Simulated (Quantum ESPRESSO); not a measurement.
# Carriers in MoSe2, part 2 of 5

Aim: where do the bands of MoSe2 have their extrema, how heavy are electrons and holes, and what Seebeck coefficient follows?

Quantum ESPRESSO 7.5; DFT PBE, scalar-relativistic, plane waves, PseudoDojo norm-conserving pseudopotentials.

So far. Step 2 (A first look on a coarse mesh): The cell starts compressed (8.2 GPa), and the mesh shows a gap of 0.88 eV.

The database entry behind the starting cell has ideal inner coordinates that were not refined, so it need not match the best structure at ambient conditions.

## (3) Ground state

The self-consistent density of the unstrained cell, on which its band runs build.

scf.in reads:

```
&control
   calculation = 'scf'
   prefix = 'x'
   outdir = './tmp'
   pseudo_dir = './pseudo'
   tprnfor = .true.
   tstress = .true.
/
&system
   ibrav = 0
   nat = 6
   ntyp = 2
   ecutwfc = 86.0
   occupations = 'fixed'
   nbnd = 48
/
&electrons
   conv_thr = 1.0d-12
   mixing_beta = 0.7
   electron_maxstep = 100
/
ATOMIC_SPECIES
 Mo     95.9500  Mo.upf
 Se     78.9710  Se.upf
CELL_PARAMETERS angstrom
     3.288000000    0.000000000    0.000000000
    -1.644000000    2.847492000    0.000000000
     0.000000000    0.000000000   12.900000000
ATOMIC_POSITIONS crystal
 Mo     0.333333000   0.666667000   0.250000000
 Mo     0.666667000   0.333333000   0.750000000
 Se     0.333333000   0.666667000   0.625000000
 Se     0.666667000   0.333333000   0.125000000
 Se     0.333333000   0.666667000   0.875000000
 Se     0.666667000   0.333333000   0.375000000
K_POINTS automatic
 9 9 2 0 0 0
```

Launch:

```console
OMP_NUM_THREADS=1 mpirun -n 4 pw.x -nk 4 -in scf.in > scf.out
```

Output:

```text
[banner, memory and clock lines left out]
Program PWSCF v.7.5

     Message from routine setup:
     using ibrav=0 with symmetry is DISCOURAGED, use correct ibrav instead

     G-vector sticks info

     bravais-lattice index     =            0
     lattice parameter (alat)  =       6.2134  a.u.
     unit-cell volume          =     815.0432 (a.u.)^3
     number of atoms/cell      =            6
     number of atomic types    =            2
     number of electrons       =        92.00
     number of Kohn-Sham states=           48
     kinetic-energy cutoff     =      86.0000  Ry
     charge density cutoff     =     344.0000  Ry
     scf convergence threshold =      1.0E-12
     mixing beta               =       0.7000
     number of iterations used =            8  plain     mixing
     Exchange-correlation= PBE
                           (   1   4   3   4   0   0   0)

     celldm(1)=   6.213419  celldm(2)=   0.000000  celldm(3)=   0.000000
     celldm(4)=   0.000000  celldm(5)=   0.000000  celldm(6)=   0.000000

     crystal axes: (cart. coord. in units of alat)
               a(1) = (   1.000000   0.000000   0.000000 )
               a(2) = (  -0.500000   0.866026   0.000000 )
               a(3) = (   0.000000   0.000000   3.923358 )

     reciprocal axes: (cart. coord. in units 2 pi/alat)
               b(1) = (  1.000000  0.577350 -0.000000 )
               b(2) = (  0.000000  1.154700  0.000000 )
               b(3) = (  0.000000 -0.000000  0.254884 )

     PseudoPot. # 1 for Mo read from file:
     ./pseudo/Mo.upf
     Pseudo is Norm-conserving + core correction, Zval = 14.0
     Using radial grid of 1640 points,  6 beta functions with:
                l(1) =   0
                l(2) =   0
                l(3) =   1
                l(4) =   1
                l(5) =   2
                l(6) =   2

     PseudoPot. # 2 for Se read from file:
     ./pseudo/Se.upf
     Pseudo is Norm-conserving + core correction, Zval = 16.0
     Using radial grid of 1214 points,  6 beta functions with:
                l(1) =   0
                l(2) =   0
                l(3) =   1
                l(4) =   1
                l(5) =   2
                l(6) =   2

     atomic species   valence    mass     pseudopotential
     Mo               14.00    95.95000     Mo( 1.00)
     Se               16.00    78.97100     Se( 1.00)

     24 Sym. Ops., with inversion, found (12 have fractional translation)

   Cartesian axes

     site n.     atom                  positions (alat units)
         1        Mo     tau(   1) = (  -0.0000005   0.5773507   0.9808394  )
         2        Mo     tau(   2) = (   0.5000005   0.2886749   2.9425182  )
         3        Se     tau(   3) = (  -0.0000005   0.5773507   2.4520985  )
         4        Se     tau(   4) = (   0.5000005   0.2886749   0.4904197  )
         5        Se     tau(   5) = (  -0.0000005   0.5773507   3.4329380  )
         6        Se     tau(   6) = (   0.5000005   0.2886749   1.4712591  )

     number of k points=    24
                       cart. coord. in units 2pi/alat
        k(    1) = (   0.0000000   0.0000000   0.0000000), wk =   0.0123457
        k(    2) = (   0.0000000   0.0000000  -0.1274419), wk =   0.0123457
        k(    3) = (   0.0000000   0.1283000   0.0000000), wk =   0.0740741
        k(    4) = (   0.0000000   0.1283000  -0.1274419), wk =   0.0740741
        k(    5) = (   0.0000000   0.2566001   0.0000000), wk =   0.0740741
        k(    6) = (   0.0000000   0.2566001  -0.1274419), wk =   0.0740741
        k(    7) = (   0.0000000   0.3849001   0.0000000), wk =   0.0740741
        k(    8) = (   0.0000000   0.3849001  -0.1274419), wk =   0.0740741
        k(    9) = (   0.0000000   0.5132002   0.0000000), wk =   0.0740741
        k(   10) = (   0.0000000   0.5132002  -0.1274419), wk =   0.0740741
        k(   11) = (   0.1111111   0.1924501   0.0000000), wk =   0.0740741
        k(   12) = (   0.1111111   0.1924501  -0.1274419), wk =   0.0740741
        k(   13) = (   0.1111111   0.3207501   0.0000000), wk =   0.1481481
        k(   14) = (   0.1111111   0.3207501  -0.1274419), wk =   0.1481481
        k(   15) = (   0.1111111   0.4490501   0.0000000), wk =   0.1481481
        k(   16) = (   0.1111111   0.4490501  -0.1274419), wk =   0.1481481
        k(   17) = (   0.1111111   0.5773502   0.0000000), wk =   0.0740741
        k(   18) = (   0.1111111   0.5773502  -0.1274419), wk =   0.0740741
        k(   19) = (   0.2222222   0.3849001   0.0000000), wk =   0.0740741
        k(   20) = (   0.2222222   0.3849001  -0.1274419), wk =   0.0740741
        k(   21) = (   0.2222222   0.5132002   0.0000000), wk =   0.1481481
        k(   22) = (   0.2222222   0.5132002  -0.1274419), wk =   0.1481481
        k(   23) = (   0.3333333   0.5773502   0.0000000), wk =   0.0246914
        k(   24) = (   0.3333333   0.5773502  -0.1274419), wk =   0.0246914

     Dense  grid:    87911 G-vectors     FFT dimensions: (  40,  40, 144)

     Initial potential from superposition of free atoms

     starting charge      91.9968, renormalised to      92.0000
     Starting wfcs are   56 randomized atomic wfcs

     per-process dynamical memory:   115.9 Mb

     Self-consistent Calculation

     iteration #  1     ecut=    86.00 Ry     beta= 0.70
     Davidson diagonalization with overlap
     ethr =  1.00E-02,  avg # of iterations =  2.0

     Threshold (ethr) on eigenvalues was too large:
     Diagonalizing with lowered threshold

     Davidson diagonalization with overlap
     ethr =  5.72E-04,  avg # of iterations =  2.5

     total energy              =   -1251.00508008 Ry
     estimated scf accuracy    <       0.54178085 Ry

     iteration #  2     ecut=    86.00 Ry     beta= 0.70
     Davidson diagonalization with overlap
     ethr =  5.89E-04,  avg # of iterations =  7.5

     total energy              =   -1250.51390594 Ry
     estimated scf accuracy    <       5.20355539 Ry

     iteration #  3     ecut=    86.00 Ry     beta= 0.70
     Davidson diagonalization with overlap
     ethr =  5.89E-04,  avg # of iterations =  5.2

     total energy              =   -1251.26978558 Ry
     estimated scf accuracy    <       0.12785717 Ry

     iteration #  4     ecut=    86.00 Ry     beta= 0.70
     Davidson diagonalization with overlap
     ethr =  1.39E-04,  avg # of iterations =  2.2

     total energy              =   -1251.27866765 Ry
     estimated scf accuracy    <       0.02014116 Ry

     iteration #  5     ecut=    86.00 Ry     beta= 0.70
     Davidson diagonalization with overlap
     ethr =  2.19E-05,  avg # of iterations =  6.2

     total energy              =   -1251.28325849 Ry
[...]
ethr =  2.20E-07,  avg # of iterations =  5.5

     total energy              =   -1251.28347099 Ry
     estimated scf accuracy    <       0.00008496 Ry

     iteration #  8     ecut=    86.00 Ry     beta= 0.70
     Davidson diagonalization with overlap
     ethr =  9.23E-08,  avg # of iterations =  2.0

     total energy              =   -1251.28347244 Ry
     estimated scf accuracy    <       0.00001574 Ry

     iteration #  9     ecut=    86.00 Ry     beta= 0.70
     Davidson diagonalization with overlap
     ethr =  1.71E-08,  avg # of iterations =  5.2

     total energy              =   -1251.28347618 Ry
     estimated scf accuracy    <       0.00000182 Ry

     iteration # 10     ecut=    86.00 Ry     beta= 0.70
     Davidson diagonalization with overlap
     ethr =  1.98E-09,  avg # of iterations =  3.2

     total energy              =   -1251.28347638 Ry
     estimated scf accuracy    <       0.00000008 Ry

     iteration # 11     ecut=    86.00 Ry     beta= 0.70
     Davidson diagonalization with overlap
     ethr =  8.54E-11,  avg # of iterations =  5.7

     total energy              =   -1251.28347642 Ry
     estimated scf accuracy    <       0.00000009 Ry

     iteration # 12     ecut=    86.00 Ry     beta= 0.70
     Davidson diagonalization with overlap
     ethr =  8.54E-11,  avg # of iterations =  2.5

     total energy              =   -1251.28347643 Ry
     estimated scf accuracy    <          6.7E-09 Ry

     iteration # 13     ecut=    86.00 Ry     beta= 0.70
     Davidson diagonalization with overlap
     ethr =  7.34E-12,  avg # of iterations =  5.2

     total energy              =   -1251.28347643 Ry
     estimated scf accuracy    <          1.7E-09 Ry

     iteration # 14     ecut=    86.00 Ry     beta= 0.70
     Davidson diagonalization with overlap
     ethr =  1.82E-12,  avg # of iterations =  2.3

     total energy              =   -1251.28347643 Ry
     estimated scf accuracy    <          2.5E-10 Ry

     iteration # 15     ecut=    86.00 Ry     beta= 0.70
     Davidson diagonalization with overlap
     ethr =  2.76E-13,  avg # of iterations =  5.2

     total energy              =   -1251.28347643 Ry
     estimated scf accuracy    <          2.6E-11 Ry

     iteration # 16     ecut=    86.00 Ry     beta= 0.70
     Davidson diagonalization with overlap
     ethr =  1.00E-13,  avg # of iterations =  1.0

     total energy              =   -1251.28347643 Ry
     estimated scf accuracy    <          6.4E-12 Ry

     iteration # 17     ecut=    86.00 Ry     beta= 0.70
     Davidson diagonalization with overlap
     ethr =  1.00E-13,  avg # of iterations =  1.0

     End of self-consistent calculation

          k = 0.0000 0.0000 0.0000 ( 10961 PWs)   bands (ev):

   -48.2006 -48.2006 -34.8988 -34.8988 -34.8987 -34.8987 -34.8982 -34.8982
   -34.8982 -34.8982 -34.8463 -34.8463 -34.8461 -34.8461 -34.8449 -34.8449
   -34.8447 -34.8447 -34.8259 -34.8256 -34.8226 -34.8223 -22.3792 -22.3791
   -22.1994 -22.1993 -22.1993 -22.1993  -1.9872  -1.7573  -0.8725  -0.5044
     6.4527   7.4703   9.7956  10.1686  10.1686  10.1813  10.1813  11.2342
    11.2343  11.2730  11.2731  12.0225  12.2342  13.1095  15.5126  15.5126

          k = 0.0000 0.0000-0.1274 ( 10920 PWs)   bands (ev):

   -48.2006 -48.2006 -34.8988 -34.8988 -34.8988 -34.8988 -34.8982 -34.8982
   -34.8982 -34.8982 -34.8462 -34.8462 -34.8462 -34.8462 -34.8448 -34.8448
   -34.8448 -34.8448 -34.8258 -34.8257 -34.8225 -34.8224 -22.3792 -22.3791
   -22.1994 -22.1993 -22.1993 -22.1993  -1.8882  -1.8882  -0.6742  -0.6742
     6.8766   6.8766  10.1748  10.1749  10.1749  10.1749  10.7443  10.7444
    11.2536  11.2536  11.2537  11.2537  12.9135  12.9136  15.5298  15.5299

          k = 0.0000 0.1283 0.0000 ( 10954 PWs)   bands (ev):

   -48.1978 -48.1977 -34.8986 -34.8986 -34.8983 -34.8983 -34.8982 -34.8982
   -34.8977 -34.8977 -34.8464 -34.8463 -34.8462 -34.8461 -34.8452 -34.8450
   -34.8450 -34.8448 -34.8256 -34.8254 -34.8223 -34.8221 -22.3717 -22.3716
   -22.2327 -22.2326 -22.2068 -22.2068  -1.8135  -1.5867  -0.7782  -0.4275
[...]
k = 0.0000 0.1283-0.1274 ( 10960 PWs)   bands (ev):

[...]
k = 0.0000 0.2566 0.0000 ( 10956 PWs)   bands (ev):

[...]
k = 0.0000 0.2566-0.1274 ( 10974 PWs)   bands (ev):

[...]
k = 0.0000 0.3849 0.0000 ( 10998 PWs)   bands (ev):

[...]
k = 0.0000 0.3849-0.1274 ( 11002 PWs)   bands (ev):

[...]
k = 0.0000 0.5132 0.0000 ( 10996 PWs)   bands (ev):

[...]
k = 0.0000 0.5132-0.1274 ( 10996 PWs)   bands (ev):

[...]
k = 0.1111 0.1925 0.0000 ( 10953 PWs)   bands (ev):

[...]
k = 0.1111 0.1925-0.1274 ( 10972 PWs)   bands (ev):

[...]
k = 0.1111 0.3208 0.0000 ( 10962 PWs)   bands (ev):

[...]
k = 0.1111 0.3208-0.1274 ( 10976 PWs)   bands (ev):

[...]
k = 0.1111 0.4491 0.0000 ( 10988 PWs)   bands (ev):

[...]
k = 0.1111 0.4491-0.1274 ( 10980 PWs)   bands (ev):

[...]
k = 0.1111 0.5774 0.0000 ( 10966 PWs)   bands (ev):

[...]
k = 0.1111 0.5774-0.1274 ( 10980 PWs)   bands (ev):

[...]
k = 0.2222 0.3849 0.0000 ( 10983 PWs)   bands (ev):

[...]
k = 0.2222 0.3849-0.1274 ( 10982 PWs)   bands (ev):

[...]
k = 0.2222 0.5132 0.0000 ( 10978 PWs)   bands (ev):

[...]
k = 0.2222 0.5132-0.1274 ( 10980 PWs)   bands (ev):

[...]
k = 0.3333 0.5774 0.0000 ( 10941 PWs)   bands (ev):

[...]
7.2176   7.3841   7.8563   7.8563   8.3082   8.5596   9.0873   9.0873
     9.4498   9.4498  10.6497  10.6497  12.4423  12.6151  13.9930  13.9930

          k = 0.3333 0.5774-0.1274 ( 11010 PWs)   bands (ev):

   -48.1731 -48.1731 -34.8967 -34.8967 -34.8958 -34.8957 -34.8955 -34.8955
   -34.8952 -34.8952 -34.8481 -34.8481 -34.8468 -34.8468 -34.8460 -34.8460
   -34.8453 -34.8453 -34.8235 -34.8235 -34.8199 -34.8199 -22.4131 -22.4130
   -22.3718 -22.3718 -22.3067 -22.3067   0.2106   0.2106   0.3569   0.3569
     7.2923   7.2923   7.8849   7.8850   8.4420   8.4420   8.8656   8.8656
     9.7720   9.7721  10.5088  10.5088  12.5187  12.5187  13.9948  13.9948

     highest occupied, lowest unoccupied level (ev):    13.1095   13.9930

!    total energy              =   -1251.28347643 Ry
     estimated scf accuracy    <          9.1E-13 Ry

     The total energy is the sum of the following terms:
     one-electron contribution =    -648.57517063 Ry
     hartree contribution      =     355.70189309 Ry
     xc contribution           =    -235.30363722 Ry
     ewald contribution        =    -723.10656168 Ry

     convergence has been achieved in  17 iterations

     Forces acting on atoms (cartesian axes, Ry/au):

     atom    1 type  1   force =     0.00000000    0.00000000   -0.00000000
     atom    2 type  1   force =    -0.00000000   -0.00000000    0.00000000
     atom    3 type  2   force =     0.00000000    0.00000000   -0.04363034
     atom    4 type  2   force =    -0.00000000    0.00000000   -0.04363034
     atom    5 type  2   force =     0.00000000   -0.00000000    0.04363034
     atom    6 type  2   force =     0.00000000    0.00000000    0.04363034

     Total force =     0.087261     Total SCF correction =     0.000006

     Computing stress (Cartesian axis) and pressure

          total   stress  (Ry/bohr**3)                   (kbar)     P=       82.01
   0.00043536   0.00000000   0.00000000           64.04        0.00        0.00
   0.00000000   0.00043536   0.00000000            0.00       64.04        0.00
   0.00000000   0.00000000   0.00080174            0.00        0.00      117.94

     XML data file, charge density, pseudopotentials, collected wavefunctions
```

Run time: 2.9 min. Hardware: 4 MPI ranks of Arm Neoverse N1, shared host; peak memory 0.2 GiB; 12 min of CPU time.

This step gave:

```yaml
free_energy: -17024.5790 eV
pressure: 8.201 GPa
gap_on_the_ground_state_mesh: 0.8835 eV
```

Force by atom:

```
atom  x (eV/Å)  y (eV/Å)  z (eV/Å)  size
 Mo1      0.00      0.00      0.00  0.00
 Mo2      0.00      0.00      0.00  0.00
 Se3      0.00      0.00     -1.12  1.12
 Se4      0.00      0.00     -1.12  1.12
 Se5      0.00      0.00      1.12  1.12
 Se6      0.00      0.00      1.12  1.12
```

At this level the gap is 0.88 eV on the k-mesh of the self-consistent run, which can miss the band edges.

(Part 2 of 5 ends here.)

[Launcher and loader lines and one remark on files are left out of these logs.]

[Logs are printed without paths, hosts, clocks, repeated set-up lines and the standing remarks that a program may print on its own settings, such as how far it seeks lower states.]

[Hosts, paths, dates, database ids (printed as entryN), source tags and the programs' standing remarks are cut or masked in the printed files.]
